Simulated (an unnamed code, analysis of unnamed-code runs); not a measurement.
# Charge state +1 of C_Si-V_C in SiC (F-43m), part 2 of 2

Wanted: the geometry of C_Si-V_C at charge +1 in SiC (F-43m), and the states that it brings. We take a cell of 64 host atoms with 1 site emptied and 1 C put on a site of the host.

unnamed code; plane-wave PAW DFT, HSE06; relaxation and single points of a defect supercell at fixed charge in a uniform background.

So far: Starting point; Relaxation, HSE06.

In doubt: a hybrid run on one k-point (steps 2, 3), which bears on gaps, levels and energies; the hybrid run may have settled on a false gap or state (step 3), so the values of those runs are not to be relied on.

## Step 2: Relaxation, HSE06 (continued)

Level of this step: plane-wave PAW DFT, HSE06; relaxation of all atoms of a defect supercell at fixed charge in a uniform background (unnamed code).

Step by step:

| step | energy less that of the first step (eV) | largest force component (eV/Å) |
| --- | --- | --- |
| 1 | 0.0000 | 3.1466 |
| 2 | -2.7205 | 2.1047 |
| 3 | -4.5088 | 1.1448 |
| 4 | -4.8744 | 0.4170 |
| 5 | -4.8984 | 0.0809 |
| 6 | -4.8993 | 0.0189 |
| 7 | -4.8994 | 0.0071 |

The atoms that moved most (Å, from the sites as typed, ahead of the random displacement, the mean shift of all atoms taken out):

| atom | dx | dy | dz | length |
| --- | --- | --- | --- | --- |
| C56 | 0.309 | 0.309 | -0.309 | 0.535 |
| C45 | -0.097 | -0.097 | -0.180 | 0.226 |
| C30 | 0.180 | -0.097 | 0.097 | 0.226 |
| C52 | -0.097 | 0.180 | 0.097 | 0.226 |
| Si33 | -0.020 | -0.052 | 0.052 | 0.076 |
| Si11 | -0.052 | -0.020 | 0.051 | 0.076 |
| Si18 | -0.052 | -0.052 | 0.020 | 0.076 |
| Si49 | -0.011 | 0.058 | 0.042 | 0.072 |

The largest force component ends at 0.0071 eV/Å, within the tolerance of 0.01 eV/Å. The energy fell by 4.90 eV, counted from the randomly displaced start.

Neighbours of the ideal centre at the end:

| atom | distance (Å) |
| --- | --- |
| C56 | 1.473 |
| C45 | 2.188 |
| C30 | 2.189 |
| C52 | 2.192 |
| Si11 | 2.422 |
| Si33 | 2.426 |
| Si18 | 2.426 |
| Si41 | 3.133 |
| Si26 | 3.133 |
| Si43 | 3.135 |
| Si27 | 3.136 |
| Si50 | 3.138 |
| Si49 | 3.138 |
| C14 | 3.158 |
| C13 | 3.158 |
| C36 | 3.160 |

Among the atoms that came to bonding distance: C30–C56 1.54 Å (from 1.87); C45–C56 1.54 Å (from 1.87); C52–C56 1.54 Å (from 1.87).

## Step 3: Levels and charges at this geometry

This run also reports how far each state near the gap is spread, and the spin density at the nuclei.

qp1_M1.point/input.yaml

```yaml
crystal:
  checkpoint: "../qp1_M1.relax_smeared.run"
  host: checkpoint
total_charge: 1
basis:
  ecutwfc: 420
  xc_grid: 2
hamiltonian:
  xc: hse06
kpoints:
  mp_grid: { grid: [1, 1, 1] }
magnetization:
  spin_polarized: true
  initial_magnetization: 1
  spin_locking: { lock_magnetization: hard }
scf:
  occupations: { method: fermi_dirac, width: 0.01 }
  max_iter: 60
output:
  forces: true
  eigenvalues: true
  charged_corrections:
    epsilon: 7.01
    static_epsilon: 10.34
    defect_position: [0.4375, 0.4375, 0.4375]
  eigenstates: { localisation: true }
  populations: true
  efg: {}
  write_density: true
  write_potential: true
  volumetric_format: npy
checkpoint:
  read: "../qp1_M1.relax_smeared.run"
  write: "../qp1_M1.point.run"
  compress: false
  write_wavefunctions: false
  write_every: 100000
```

The run is started by

```sh
> dft run input.yaml --threads 4 --pin off --max-ram 11304MiB --backend cpu --events-out ev --progress --plain --runs-dir out
```

Numbers of over 12 decimals in the logs are rounded to 6 here.

The program printed:

```text
[...]
Warning: the atoms were moved onto the symmetric positions of the space group found under crystal.symmetry.tolerance 1.0e-5 (fractional; [...]
Warning: checkpoint.read: the run can stay near the saved state's solution: 56 site(s) moved relative to the saved geometry (max |Δs| = 6.935e-6 fractional); [...]
crystal.checkpoint: the structure is that of <dir>, a `relax` run, at its step 7: its result, under hse06 at a charge of 1 e; 63 atoms read, 0 with a starting moment; crystal.structure_sha256 for this input is
[...]
Crystal: 63 atoms, lattice volume = 649.000 Å³
Basis set: ecut = 420 eV, 12797 PW (Γ), exchange–correlation on 120×120×120 points (8 copies of the dense FFT grid, shifted against one another)
Bands: 189, of which v1, the nominal top of the filled ones, is band 126 counted from 1 (125 counted from 0)
Symmetry: 2 space group operations
[...]
k-points: 1
[...]
SCF iter   9: F=-27754.668683 eV  HF=-27754.668683 eV  |F-HF|=6.38e-7  |Δ(HF+E_count)|=   1.31e-5  Δρ=1.75e-5 (↑1.75e-5 ↓1.65e-5)  dr2=2.75e-6  dr2_m=1.30e-6  M=1.000 μB ∫|m|=1.179 μB  ethr=7.58e-9  ⟨swp⟩=3.5  Hψ=821  notcnv=0
SCF 1 stopped early in 9 iterations: F = -27754.668683 eV  dr2 = 2.75e-6
[...]
the semilocal start has a gap of 0.294 eV: under exact exchange another state, often on complex orbitals, can lie lower than the one that it leads to. A single point with scf.lower_state_search: full and scf.eigensolver.gamma_real: false can look for it
[...]
Frozen-core exchange: fock
SCF iter   1: F=—  HF=-27774.144717 eV  |F-HF|=—  |Δ(HF+E_count)|=         —  Δρ=3.04e-3 (↑2.91e-3 ↓3.04e-3)  dr2=1.41e-1  dr2_m=1.22e-3  M=1.000 μB ∫|m|=1.223 μB  β_m=0.30  ethr=1.10e-8  ⟨swp⟩=18.5  Hψ=2891  notcnv=0
[...]
SCF iter   8: F=-27774.173293 eV  HF=-27774.173313 eV  |F-HF|=2.06e-5  |Δ(HF+E_count)|=   7.78e-5  Δρ=3.86e-5 (↑3.86e-5 ↓3.34e-5)  dr2=2.89e-5  dr2_m=5.05e-6  M=1.000 μB ∫|m|=1.268 μB  ethr=1.10e-8  ⟨swp⟩=5.0  Hψ=941  notcnv=0
SCF 2 stopped early in 8 iterations: F = -27774.173293 eV  dr2 = 2.89e-5
[...]
hybrid outer 1: dexx = +1.107e-1 eV, tail = 8.90e-5 eV
SCF iter   1: F=—  HF=-27774.172550 eV  |F-HF|=—  |Δ(HF+E_count)|=         —  Δρ=1.54e-5 (↑1.54e-5 ↓1.51e-5)  dr2=7.74e-6  dr2_m=1.21e-7  M=1.000 μB ∫|m|=1.268 μB  β_m=0.30  ethr=1.77e-7  ⟨swp⟩=8.0  Hψ=965  notcnv=0
[...]
SCF iter   9: F=-27774.172551 eV  HF=-27774.172551 eV  |F-HF|=1.01e-9  |Δ(HF+E_count)|=  3.60e-10  Δρ=2.01e-7 (↑2.01e-7 ↓1.95e-7)  dr2=1.26e-9  dr2_m=3.66e-11  M=1.000 μB ∫|m|=1.269 μB  ethr=1.49e-12 (applied; sched 1.15e-12)  ⟨swp⟩=4.0  Hψ=694  notcnv=0  defer=11
SCF 3 converged in 9 iterations: F = -27774.172551 eV  dr2 = 1.26e-9
[...]
WARN: the filled states extend beyond the cell (their overlap across the Brillouin zone is 0.393, against 0 in a metal and nearly 1 for localised states). With one k-point a hybrid's gap, moments and forces can then be wrong. [...]
[...]
Magnetization: 1.0000 μB (126.0000 up, 125.0000 down)
Absolute magnetization: 1.2726 μB (∫|ρ↑−ρ↓|, with the PAW one-centre terms)
[...]
Per-site moments (μB) at R_I (Å): [(0.00164289, 0.770794), (0.000538535, 0.768939), (0.000539037, 0.768926), [... 60 left out ...]
Free energy (F): -27774.172551 eV
[...]
Internal energy: -27774.172551 eV  (E = F + TS)
E sigma→0 (E₀):  -27774.172551 eV
Fermi energy:    10.821078 (↑ 10.833716, ↓ 9.965650) eV
[...]
--- Forces (eV/Å), atoms counted from 1 ---
  atom   1  Si     0.00119130     0.00205160    -0.00205160
  atom   2  Si     0.00033979    -0.00072042     0.00072042
  [... 8 atoms left out ...]
  atom  11  Si    -0.00096102    -0.00055434     0.00094158
  [... 6 atoms left out ...]
  atom  18  Si    -0.00096102    -0.00094158     0.00055434
  [... 7 atoms left out ...]
  atom  26  Si    -0.00140443     0.00000916     0.00018355
  [... 3 atoms left out ...]
  atom  30  C      0.00372691    -0.00127289     0.00127289
  [... 2 atoms left out ...]
  atom  33  Si    -0.00249815     0.00019674    -0.00019674
  [... 7 atoms left out ...]
  atom  41  Si    -0.00084379     0.00030853     0.00123936
  [... 1 atom left out ...]
  atom  43  Si     0.00082631    -0.00036872     0.00124404
  [... 1 atom left out ...]
  atom  45  C     -0.00155903    -0.00115777    -0.00255184
  [... 6 atoms left out ...]
  atom  52  C     -0.00155903     0.00255184     0.00115777
  [... 3 atoms left out ...]
  atom  56  C      0.00593261     0.00643607    -0.00643607
  [... 7 atoms left out ...]
  max |Σ_I F_I| component: 1.23e-5 eV/Å
--- PAW observables at the nuclei: V_zz in 10²¹ V/m², potentials from the cell's mean, atoms counted from 1 ---
  [... 20 lines on atoms farther from the defect left out ...]
  atom  11  Si V_zz =    +7.971326   η = 0.0801   by run symmetry: allowed
            electrostatic potential = -1361.151545 V   contact ρ = 12793.906247 e/Å³   contact ρ_s (e/Å³): all electrons +0.067035, valence +0.067474
  [... 12 lines on atoms farther from the defect left out ...]
  atom  18  Si V_zz =    +7.971326   η = 0.0801   by run symmetry: allowed
[...]
atom  26  Si V_zz =    -1.028176   η = 0.9505   by run symmetry: allowed
[...]
atom  30  C  V_zz =    +1.693982   η = 0.7623   by run symmetry: allowed
[...]
atom  33  Si V_zz =    +7.983904   η = 0.0800   by run symmetry: allowed
[...]
atom  41  Si V_zz =    -1.027820   η = 0.9507   by run symmetry: allowed
[...]
atom  43  Si V_zz =    -1.028028   η = 0.9509   by run symmetry: allowed
[...]
atom  45  C  V_zz =    +1.693859   η = 0.7623   by run symmetry: allowed
[...]
atom  52  C  V_zz =    +1.693859   η = 0.7623   by run symmetry: allowed
[...]
atom  56  C  V_zz =    +2.229076   η = 0.0001   by run symmetry: allowed
[...]
--- Charged-cell corrections in eV (Makov–Payne, q = +1.000 e, ε = 7.010 of the electrons, 10.340 with the ions) ---
[...]
E_corr1          = +0.336584  (monopole, q²α_M/2εL)
  F Makov-Payne    = n/a  (the rows are of the electrons' constant alone; dft place-levels tells what screens the charge)
[...]
--- Band table (eV) ---
[...]
--- Löwdin populations: 63 sites ---
  site symbol       q [e]    m [muB]
     0     Si      2.8773     0.0122
     1     Si      2.8688     0.0039
  [... 8 atoms left out ...]
    10     Si      3.0798     0.0082
  [... 6 atoms left out ...]
    17     Si      3.0798     0.0082
  [... 7 atoms left out ...]
    25     Si      2.9046     0.0218
  [... 3 atoms left out ...]
    29      C      4.7063    -0.0075
  [... 2 atoms left out ...]
    32     Si      3.0794     0.0081
  [... 7 atoms left out ...]
    40     Si      2.9046     0.0218
  [... 1 atom left out ...]
    42     Si      2.9046     0.0218
  [... 1 atom left out ...]
    44      C      4.7063    -0.0075
  [... 6 atoms left out ...]
    51      C      4.7063    -0.0075
  [... 3 atoms left out ...]
    55      C      3.9135     0.3671
  [... 7 atoms left out ...]
  spilling = 0.010163 (of n_electrons = 251.000000)
```

Wall time 2.7 min (4 threads of Arm Neoverse V1, shared host); peak memory 1.9 GiB; 10 min of CPU time.

The column dr2 measures how far the density is from self-consistency, as an energy; F and HF (Harris–Foulkes) agree once it is small.

States next to the filling edge at the first k-point, on the run's own zero (eigenstates.tsv). The participation number counts the atoms that a state is spread over, of 63; bands count from 0.

| spin | band | energy (eV) | occupation | participation | largest share on | share |
| --- | --- | --- | --- | --- | --- | --- |
| down | 119 | 7.877 | 1.00 | 20.7 | C45 | 0.10 |
| down | 120 | 7.877 | 1.00 | 20.6 | C30 | 0.13 |
| down | 121 | 8.103 | 1.00 | 13.0 | Si11 | 0.15 |
| down | 122 | 8.597 | 1.00 | 42.9 | C15 | 0.04 |
| down | 123 | 8.717 | 1.00 | 42.2 | C15 | 0.05 |
| down | 124 | 8.717 | 1.00 | 42.2 | C39 | 0.05 |
| down | 125 | 11.208 | 0.00 | 45.2 | C56 | 0.08 |
| down | 126 | 11.254 | 0.00 | 57.3 | Si11 | 0.03 |
| down | 127 | 11.254 | 0.00 | 57.3 | Si33 | 0.03 |
| down | 128 | 12.512 | 0.00 | 8.3 | Si33 | 0.29 |
| down | 129 | 12.513 | 0.00 | 8.3 | Si11 | 0.23 |
| up | 120 | 7.846 | 1.00 | 21.4 | C30 | 0.12 |
| up | 121 | 7.944 | 1.00 | 14.3 | Si11 | 0.14 |
| up | 122 | 8.510 | 1.00 | 41.1 | C56 | 0.05 |
| up | 123 | 8.712 | 1.00 | 42.2 | C15 | 0.05 |
| up | 124 | 8.712 | 1.00 | 42.2 | C39 | 0.05 |
| up | 125 | 10.436 | 1.00 | 20.2 | C56 | 0.18 |
| up | 126 | 11.239 | 0.00 | 57.3 | Si11 | 0.03 |
| up | 127 | 11.239 | 0.00 | 57.3 | Si33 | 0.03 |
| up | 128 | 11.900 | 0.00 | 19.0 | C56 | 0.20 |
| up | 129 | 12.458 | 0.00 | 8.3 | Si33 | 0.29 |
| up | 130 | 12.459 | 0.00 | 8.3 | Si11 | 0.23 |

Under HSE06 at the zone centre alone, the highest filled state is spin up, spread over 20 of 63 atoms, and the lowest empty one, 0.77 eV above it, is spin down, spread over 45 of 63 atoms.

Löwdin populations of the atoms near the centre, and their excess over far atoms of the same element, which can also hold differences between inequivalent host sites (the log counts sites from 0):

| atom | distance from the centre (Å) | electrons | excess |
| --- | --- | --- | --- |
| C56 | 1.47 | 3.913 | -1.101 |
| C45 | 2.19 | 4.706 | -0.309 |
| C30 | 2.19 | 4.706 | -0.309 |
| C52 | 2.19 | 4.706 | -0.309 |
| Si11 | 2.42 | 3.080 | 0.195 |
| Si33 | 2.43 | 3.079 | 0.195 |
| Si18 | 2.43 | 3.080 | 0.195 |
| Si41 | 3.13 | 2.905 | 0.020 |

The largest moments in the atoms' spheres: C56 0.16, C55 0.01, C47 0.01, C31 0.01, C6 0.01, C5 0.01 μB.

Isotropic hyperfine couplings from the contact spin densities (Fermi contact term with core polarisation, no dipolar part), the largest:

| atom | isotope | distance from the centre (Å) | contact spin density (e/Å³) | A (MHz) |
| --- | --- | --- | --- | --- |
| C56 | 13C | 1.47 | 0.321 | 53.5 |
| C15 | 13C | 3.86 | 0.164 | 27.3 |
| C23 | 13C | 3.87 | 0.164 | 27.3 |
| C39 | 13C | 3.87 | 0.164 | 27.3 |
| Si58 | 29Si | 3.87 | 0.200 | -26.3 |
| Si59 | 29Si | 3.87 | 0.200 | -26.3 |
| Si57 | 29Si | 3.87 | 0.200 | -26.3 |
| C31 | 13C | 5.37 | 0.150 | 25.0 |
| C47 | 13C | 5.37 | 0.150 | 25.0 |
| C55 | 13C | 5.37 | 0.150 | 25.0 |

Spin density in the ac plane at fractional y = 0.438, through the centre, with atoms of C within 0.45 Å of it.

Ten even steps from '0' (-0.017 e/Å³) to '9' (0.052 e/Å³), each cell a mean:
```
222222222222222222222222
222222222222222222222222
222222222222222222223222
222222222222222222223322
222222222222222332222222
222222222222223344222222
222222222222223455422222
222222222222222455432222
222222222222211244332222
222222222223310123322222
222222222235631122222222
222222222247963222222222
222222222235753222222222
222222222223432222222222
222222333222222222222222
222222333322222222222222
222222343322222222222222
222222333322222222222222
222222222222222222222222
222332222222222222222222
222232222222222222222222
222222222222222222222222
222222222222222222222222
222222222222222222222222
```
Columns run along a (8.7 Å), rows up along c (8.7 Å). Atoms in or near the plane, at fractional coordinates: C at (0.61, 0.61).

Electrostatic potential energy in the ac plane at fractional y = 0.438, through the centre, with atoms of C within 0.45 Å of it. With pseudopotentials it is smooth inside the atoms' cores, unlike the true potential.

Ten even steps from '_' (-28 eV) to '@' (13 eV), each cell a mean:
```
__--##@@@@@@@@@@@@%%**::__--##@@@@@@@@@@@@%%**..
++**%%@@@@@@@@@@##******++**%%@@@@@@@@%%##******
%%%%@@@@@@@@@@%%==--**%%%%%%@@@@@@@@@@##==::**%%
@@@@@@@@%%######++==##@@@@@@@@@@%%######++==##@@
@@@@@@%%##==--++####%%@@@@@@@@%%##==--++####%%@@
@@@@@@%%**..__..**%%@@@@@@@@@@%%++..__--##@@@@@@
@@@@@@%%**::__::**%%@@@@@@@@@@%%**::..==##@@@@@@
@@@@##****++==++##@@@@@@@@%%++++****++##%%@@@@@@
%%%%==::++%%%%%%@@@@@@@@@@++____++%%%%%%@@@@@@@@
####++==**%%@@@@@@@@@@@@%%++____++@@@@@@@@@@%%##
::++####%%@@@@@@@@@@@@@@%%##++++%%@@@@@@@@%%**--
__::##%%@@@@@@@@@@@@@@@@%%%%%%@@@@@@@@@@@@%%++__
__--##@@@@@@@@@@@@@@@@@@@@@@@@@@@@@@@@@@@@%%**::
++**%%@@@@@@@@@@@@@@@@@@@@@@@@@@@@@@@@%%##******
%%%%@@@@@@@@@@@@@@@@@@@@@@@@@@@@@@%%%%##==--**%%
@@@@@@@@%%####%%@@@@@@@@@@@@@@@@%%****##++==##@@
@@@@@@%%**----++%%@@@@@@@@@@@@%%**::..++##%%@@@@
@@@@@@%%==____::##@@@@@@@@@@@@%%==____--##@@@@@@
@@@@@@##++____--##@@@@@@@@@@%%%%++::..==##@@@@@@
@@@@##****++==**%%@@@@@@@@%%**++******##%%@@@@@@
%%%%++--**##%%%%@@@@@@@@%%##==::**%%%%%%@@@@@@@@
####++++##@@@@@@@@@@%%######++==##@@@@@@@@@@%%##
::++##%%@@@@@@@@@@%%**--::++##%%@@@@@@@@@@%%**--
__::##%%@@@@@@@@@@%%++____::##%%@@@@@@@@@@%%++__
```
Columns run along a (8.7 Å; values clipped at the 3rd and 97th percentile), rows up along c (8.7 Å). Atoms in or near the plane, at fractional coordinates: C at (0.61, 0.61).

Valence density in the ac plane at fractional y = 0.438, through the centre, with atoms of C within 0.45 Å of it. It is the smooth field of the valence electrons, not physical close to the nuclei.

Ten even steps from '0' (0.0 e/Å³) to '9' (1.6 e/Å³), each cell a mean:
```
111000012343111000012343
210000124664210000124664
100000146863100000147863
000001257742000001257742
000011245421000011245421
000111123210000111122110
001333111000012332111000
024664210000135653110000
136863100000258963100000
257752100001379852000001
245421000001367531000011
123210000001233210000121
111000000000111000012343
210000000000000000124664
100000000000000000246863
000001110000000001357642
000011111000000011245421
000121111000001121122110
012342111000012343111000
124664210000124663110000
146763100000247863100000
257642000001257641000001
245421000011245320000011
122110000121122100000121
```
Columns run along a (8.7 Å), rows up along c (8.7 Å). Atoms in or near the plane, at fractional coordinates: C at (0.61, 0.61).

From the caveats of place-levels on the HSE06 run of this state at the zone centre alone, each cut to its opening words:

- charge +1 (1 μB): how wide its charge is, is not read beside other atoms or cores, and a band state would take no correction
- charge +1 (1 μB): its only k-point is the zone centre, where a defect's energies can be off by tenths of an eV or more
- charge +1 (1 μB): its displacements don't fall off away from the defect: farther atoms stand 0.016 Å off the host's places
- charge +1 (1 μB): flagged: gap may close across zone
- charge +1 (1 μB): flagged: stability check not made

## Step 4: Results

| Property | Result |
| --- | --- |
| charge | +1 |
| total moment | 1.00 μB, locked in the input |
| energy gained in the first finished relaxation of this state as set up | 4.90 eV, from the randomly displaced start |
| largest displacement from the ideal sites | 0.54 Å |
| atoms nearest to the centre | C 1.47, C 2.19, C 2.19, C 2.19, Si 2.42, Si 2.43, Si 2.43 Å |
| highest filled state at the first k-point | spin up, spread over 20 of 63 atoms |
| lowest empty state at the first k-point | 0.77 eV above it, spin down, spread over 45 of 63 atoms |
| largest contact hyperfine coupling | 54 MHz (13C, C56) |

In words: At charge +1 the cell relaxes by 4.90 eV from its start (a figure that depends in part on that start) in its first finished relaxation; after the last one (HSE06) atoms stand up to 0.54 Å from the ideal sites; at the first k-point the highest filled state is spread over 20 of 63 atoms and the lowest empty one lies 0.77 eV above it. place-levels (HSE06) holds charge +1 at 1 μB. The energy fell by 4.899 eV from the randomly displaced start; against the sites as typed, C56 ends farthest off, by 0.54 Å, once the mean shift is taken out. What this leaves open: sampling at the zone centre alone can move energies of charged and open-shell states by tenths of an eV or more in cells of this size; the images are only 8.7 Å apart.

[Logs are printed without paths, hosts, clocks, repeated set-up lines and the standing remarks that a program may print on its own settings, such as how far it seeks lower states.]

[Hosts, paths, dates, database ids (printed as entryN), source tags and the programs' standing remarks are cut or masked in the printed files.]

[A defect's name tells the site on which it was built; relaxed atoms can leave that site.]

[For some hosts the program warned that the k-mesh of the response run may be too coarse for force constants and the static dielectric constant; such warnings are not shown here.]
